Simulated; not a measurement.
**V_F in YOF (R-3m), charge 0**

Wanted: the geometry of V_F at charge 0 in YOF (R-3m), and the states that it brings. We take a cell of 108 host atoms with 1 F taken out.

Main program and level: unnamed code; plane-wave PAW DFT, PBEsol, PBE0 form with 0.288 exact exchange and HSE06 form with 0.3 exact exchange; relaxation and single points of a defect supercell.

Most raw output is cut from this account.

### 1. The structure

The cell holds 107 atoms: 36 Y, 36 O and 35 F. Its edges and angles: a = 11.374 Å, b = 11.374 Å, c = 13.358 Å, α = 73.5°, β = 73.5°, γ = 60.0°. It derives from YOF (space group R-3m). Nearest the centre at fractional (0.623, 0.290, 0.695): Y90 at 2.43 Å, Y78 at 2.43 Å, Y54 at 2.43 Å, Y44 at 2.44 Å, F95 at 2.59 Å, F83 at 2.59 Å, F59 at 2.59 Å, O81 at 2.72 Å.

The host's dielectric constants go in as inputs: (3.56, 3.56, 3.30) for the electrons alone, (13.89, 13.89, 13.36) with the ions, computed on the host (DFPT, PBEsol).

The cell's shortest repeat is 11.4 Å.

The run is spin-polarised, with the moment locked to 1 μB.

### 2. Geometry, PBEsol

Each atom starts 0.08 Å or so off its site in a random direction: a symmetric start keeps its symmetry, and would miss off-centre moves and Jahn–Teller distortions. Forces are taken at the zone centre alone. The electron count is odd, so at least one spin is unpaired; this run locks the moment at 1 μB.

The input, q0_M1.relax/input.yaml:

```yaml
crystal:
  lattice:
    - [-1.89562116, 3.28331216, 0.0]
    - [-3.79124232, 0.0, 0.0]
    - [-1.89562116, 1.09443739, 6.3103956]
  atoms:
    - { symbol: "Y", position: [0.258899, 0.258899, 0.223303] }
    - { symbol: "Y", position: [0.741101, 0.741101, 0.776697] }
    - { symbol: O, position: [0.378381, 0.378381, 0.864857] }
    - { symbol: O, position: [0.621619, 0.621619, 0.135143] }
    - { symbol: F, position: [0.869838, 0.869838, 0.390486] }
    - { symbol: F, position: [0.130162, 0.130162, 0.609514] }
  supercell: [3, 3, 2]
  defects: [{ vacancy: 46 }]
basis:
  ecutwfc: 420
  xc_grid: 2
hamiltonian:
  xc: pbesol
kpoints:
  mp_grid: { grid: [1, 1, 1] }
magnetization:
  spin_polarized: true
  initial_magnetization: 1
  spin_locking: { lock_magnetization: hard }
scf:
  occupations: { method: fixed }
  max_iter: 80
output:
  forces: true
  charged_corrections:
    epsilon: [3.56, 3.56, 3.3]
    static_epsilon: [13.89, 13.89, 13.36]
    defect_position: [0.623159, 0.289826, 0.695783]
relax:
  f_tol: 0.02
  max_steps: 60
  random_displacement: { amplitude: 0.08, seed: 1380 }
checkpoint:
  write: "../q0_M1.relax.run"
  compress: false
  write_wavefunctions: true
  write_every: 100000
```

Run with:

```sh
> dft run input.yaml --threads 32 --pin off --max-ram 131891MiB --backend cuda --events-out ev --progress --plain --runs-dir out
```

Wall time 6.3 s (1 × NVIDIA GB200 with 32 threads of Arm Neoverse V2, shared host); peak memory 2 GiB.

Relaxation path:

| step | energy less that of the first step (eV) | largest force component (eV/Å) |
| --- | --- | --- |
| 1 | 0.0000 | 1.8547 |
| 2 | -1.7711 | 1.3968 |
| 3 | -3.5426 | 0.2945 |
| 4 | -3.5633 | 0.0457 |
| 5 | -3.5657 | 0.0165 |

The atoms that moved most (Å, from the sites as typed, ahead of the random displacement, the mean shift of all atoms taken out):

```csv
atom,dx,dy,dz,length
F95,0.057,-0.033,-0.026,0.071
F83,-0.056,-0.033,-0.026,0.070
F59,0.000,0.065,-0.026,0.070
Y44,0.000,0.000,0.034,0.034
O92,0.014,-0.008,-0.012,0.020
O104,-0.013,-0.008,-0.012,0.020
O21,0.000,0.015,-0.012,0.019
O87,0.000,0.000,-0.018,0.018
```

The largest force component ends at 0.0165 eV/Å, within the tolerance of 0.02 eV/Å. The energy fell by 3.57 eV, counted from the randomly displaced start.

The atoms nearest to the centre after the run:

```csv
atom,distance (Å)
Y78,2.431
Y90,2.433
Y54,2.439
Y44,2.473
F83,2.517
F95,2.519
F59,2.526
O81,2.699
O46,2.704
O57,2.707
```

### 3. Single point

The relaxed structure is kept and the sampling changed to a 2×2×2 shifted mesh. This run also reports how far each state near the gap is spread, and the spin density at the nuclei.

The sampling is now a 2×2×2 shifted mesh.

The input, q0_M1.semi/input.yaml:

```yaml
crystal:
  checkpoint: "../q0_M1.relax.run"
  host: checkpoint
basis:
  ecutwfc: 420
  xc_grid: 2
hamiltonian:
  xc: pbesol
kpoints:
  mp_grid: { grid: [2, 2, 2], shift: [0.5, 0.5, 0.5] }
magnetization:
  spin_polarized: true
  initial_magnetization: 1
  spin_locking: { lock_magnetization: hard }
scf:
  occupations: { method: fixed }
  max_iter: 80
output:
  forces: true
  charged_corrections:
    epsilon: [3.56, 3.56, 3.3]
    static_epsilon: [13.89, 13.89, 13.36]
    defect_position: [0.623159, 0.289826, 0.695783]
  eigenvalues: true
  eigenstates: { localisation: true }
  efg: {}
checkpoint:
  read: "../q0_M1.relax.run"
  write: "../q0_M1.semi.run"
  compress: false
  write_wavefunctions: false
  write_every: 100000
```

Elapsed: 9.3 s, on 1 × NVIDIA GB200 with 32 threads; peak memory 3.4 GiB; 2.5 min of CPU time.

Under PBEsol at a 2×2×2 shifted mesh the largest force component on this structure is 0.11 eV/Å, so it isn't at rest in these settings.

States next to the filling edge at the first k-point, on the run's own zero (eigenstates.tsv). The participation number counts the atoms that a state is spread over, of 107; bands count from 0.

```
spin  band  energy (eV)  occupation  participation  largest share on  share
down   422        7.792        1.00           46.7               O45   0.04
down   423        7.852        1.00           46.3               O50   0.03
down   424        7.989        1.00           44.0               O93   0.03
down   425        7.990        1.00           40.2               O75   0.03
down   426        7.999        1.00           44.2               O93   0.03
down   427        8.001        1.00           40.5               O39   0.03
down   428       12.878        0.00           22.2               Y54   0.10
down   429       13.080        0.00           69.1               Y91   0.02
down   430       13.083        0.00           44.5               Y91   0.03
down   431       13.090        0.00           68.9               Y43   0.02
down   432       13.184        0.00           45.5               Y90   0.04
  up   423        7.848        1.00           46.0               O51   0.03
  up   424        7.983        1.00           31.1               O93   0.05
  up   425        7.989        1.00           44.1               O51   0.03
  up   426        7.996        1.00           31.3               O16   0.04
  up   427        7.998        1.00           44.3               O45   0.03
  up   428       11.772        1.00           11.8               Y54   0.13
  up   429       13.053        0.00           48.0               Y54   0.04
  up   430       13.077        0.00           86.7               Y91   0.01
  up   431       13.083        0.00           47.3               Y13   0.03
  up   432       13.086        0.00           86.4               Y38   0.02
  up   433       13.556        0.00           49.1               Y54   0.04
```

Under PBEsol at the first k-point of a 2×2×2 shifted mesh, the highest filled state is spin up, spread over 12 of 107 atoms, and the lowest empty one, 1.11 eV above it, is spin down, spread over 22 of 107 atoms.

The largest moments in the atoms' spheres: Y54 0.03, Y78 0.03, Y90 0.03, Y44 0.02, O46 0.01, O57 0.01 μB.

Isotropic hyperfine couplings from the contact spin densities (Fermi contact term with core polarisation, no dipolar part), the largest:

| atom | isotope | distance from the centre (Å) | contact spin density (e/Å³) | A (MHz) |
| --- | --- | --- | --- | --- |
| F95 | 19F | 2.52 | 0.302 | 188.4 |
| F83 | 19F | 2.52 | 0.302 | 188.4 |
| F59 | 19F | 2.53 | 0.302 | 188.2 |
| Y54 | 89Y | 2.44 | 1.03 | -33.6 |
| Y90 | 89Y | 2.43 | 1.03 | -33.5 |
| Y78 | 89Y | 2.43 | 1.03 | -33.5 |
| Y44 | 89Y | 2.47 | 0.997 | -32.5 |
| O46 | 17O | 2.70 | 0.169 | -15.2 |
| O57 | 17O | 2.71 | 0.169 | -15.2 |
| O81 | 17O | 2.70 | 0.169 | -15.2 |

### 4. Single point, PBE0 form with 0.288 exact exchange

Exact exchange opens the gap and lessens the self-interaction that spreads bound carriers; this run is a single point, since a relaxation would cost many times more. This run also reports how far each state near the gap is spread, and the spin density at the nuclei.

The sampling is now the zone centre alone.

q0_M1.hyb/input.yaml, as its differences from q0_M1.semi/input.yaml of step 3:

```diff
@@ -7,5 +7,5 @@
 hamiltonian:
-  xc: pbesol
+  xc: { preset: pbe0, exx: 0.288 }
 kpoints:
-  mp_grid: { grid: [2, 2, 2], shift: [0.5, 0.5, 0.5] }
+  mp_grid: { grid: [1, 1, 1] }
 magnetization:
@@ -28,3 +28,3 @@
   read: "../q0_M1.relax.run"
-  write: "../q0_M1.semi.run"
+  write: "../q0_M1.hyb.run"
   compress: false
```

The job ended after 20 s (1 × NVIDIA GB200 with 32 threads; peak memory 3.5 GiB).

Under PBE0 form with 0.288 exact exchange at the zone centre alone the largest force component on this structure is 0.16 eV/Å, so it isn't at rest in these settings.

Under PBE0 form with 0.288 exact exchange at the zone centre alone, the highest filled state is spin up, spread over 11 of 107 atoms, and the lowest empty one, 2.92 eV above it, is spin down, spread over 18 of 107 atoms.

The largest moments in the atoms' spheres: Y54 0.03, Y78 0.03, Y90 0.03, Y44 0.02, O57 0.02, O81 0.02 μB.

Isotropic hyperfine couplings from the contact spin densities (Fermi contact term with core polarisation, no dipolar part), the largest:

```csv
atom,isotope,distance from the centre (Å),contact spin density (e/Å³),A (MHz)
F83,19F,2.52,0.302,188.1
F59,19F,2.53,0.301,188.0
F95,19F,2.52,0.301,187.9
Y54,89Y,2.44,1.04,-33.9
Y90,89Y,2.43,1.04,-33.8
```

### 5. Single point, HSE06 form with 0.3 exact exchange

Exact exchange opens the gap and lessens the self-interaction that spreads bound carriers; this run is a single point, since a relaxation would cost many times more.

q0_M1.hyb2/input.yaml, as its differences from q0_M1.hyb/input.yaml of step 4:

```diff
@@ -7,3 +7,3 @@
 hamiltonian:
-  xc: { preset: pbe0, exx: 0.288 }
+  xc: { preset: hse06, exx: 0.3 }
 kpoints:
@@ -24,7 +24,5 @@
   eigenvalues: true
-  eigenstates: { localisation: true }
-  efg: {}
 checkpoint:
   read: "../q0_M1.relax.run"
-  write: "../q0_M1.hyb.run"
+  write: "../q0_M1.hyb2.run"
   compress: false
```

Wall time 13 s (1 × NVIDIA GB200 with 32 threads); peak memory 2.8 GiB.

Under HSE06 form with 0.3 exact exchange at the zone centre alone the largest force component on this structure is 0.13 eV/Å, so it isn't at rest in these settings. Filled and empty levels lie 2.10 eV apart, against 1.05 eV under PBEsol at the same k-points.

The largest moments in the atoms' spheres: Y54 0.03, Y78 0.03, Y90 0.03, Y44 0.02, O57 0.01, O81 0.01 μB.

### 6. Summary of results

| Item | Value |
| --- | --- |
| charge | 0 |
| total moment | 1.00 μB, locked in the input |
| energy gained in the first finished relaxation of this state as set up | 3.57 eV, from the randomly displaced start |
| largest displacement from the ideal sites (PBEsol) | 0.07 Å |
| atoms nearest to the centre (PBEsol) | Y 2.43, Y 2.43, Y 2.44, Y 2.47, F 2.52, F 2.52, F 2.53 Å |
| highest filled state at the first k-point (PBEsol, 2×2×2 shifted mesh) | spin up, spread over 12 of 107 atoms |
| lowest empty state at the first k-point (PBEsol, 2×2×2 shifted mesh) | 1.11 eV above it, spin down, spread over 22 of 107 atoms |
| largest moment in an atom's sphere (PBEsol, 2×2×2 shifted mesh) | 0.03 μB on Y54, 2.4 Å from the centre; 2 others come within a tenth of that |
| largest contact hyperfine coupling (PBEsol, 2×2×2 shifted mesh) | 188 MHz (19F, F95) |
| highest filled state at the first k-point (PBE0 form with 0.288 exact exchange, zone centre alone) | spin up, spread over 11 of 107 atoms |
| lowest empty state at the first k-point (PBE0 form with 0.288 exact exchange, zone centre alone) | 2.92 eV above it, spin down, spread over 18 of 107 atoms |
| largest moment in an atom's sphere (PBE0 form with 0.288 exact exchange, zone centre alone) | 0.03 μB on Y54, 2.4 Å from the centre; 2 others come within a tenth of that |
| largest moment in an atom's sphere (HSE06 form with 0.3 exact exchange, zone centre alone) | 0.03 μB on Y54, 2.4 Å from the centre; 2 others come within a tenth of that |

At charge 0 the cell relaxes by 3.57 eV from its start (a figure that depends in part on that start) in its first finished relaxation; after the last one (PBEsol) atoms stand up to 0.07 Å from the ideal sites; at the first k-point (PBEsol, 2×2×2 shifted mesh) the highest filled state is spread over 12 of 107 atoms and the lowest empty one lies 1.11 eV above it. The energy fell by 3.566 eV from the randomly displaced start; against the sites as typed, F95 ends farthest off, by 0.07 Å, once the mean shift is taken out. Under PBEsol at a 2×2×2 shifted mesh the largest force component on this structure is 0.11 eV/Å, so it isn't at rest in these settings. Under PBE0 form with 0.288 exact exchange at the zone centre alone the largest force component on this structure is 0.16 eV/Å, so it isn't at rest in these settings. Limits (PBEsol results): PBEsol makes the gap too small and tends to spread out bound carriers; force components of up to 0.11 eV/Å remain in a run at the final settings.

[Logs are printed without paths, hosts, clocks, repeated set-up lines and the standing remarks that a program may print on its own settings, such as how far it seeks lower states.]

[Hosts, paths, dates, database ids (printed as entryN), source tags and the programs' standing remarks are cut or masked in the printed files.]

[A defect's name tells the site on which it was built; relaxed atoms can leave that site.]

[For some hosts the program warned that the k-mesh of the response run may be too coarse for force constants and the static dielectric constant; such warnings are not shown here.]
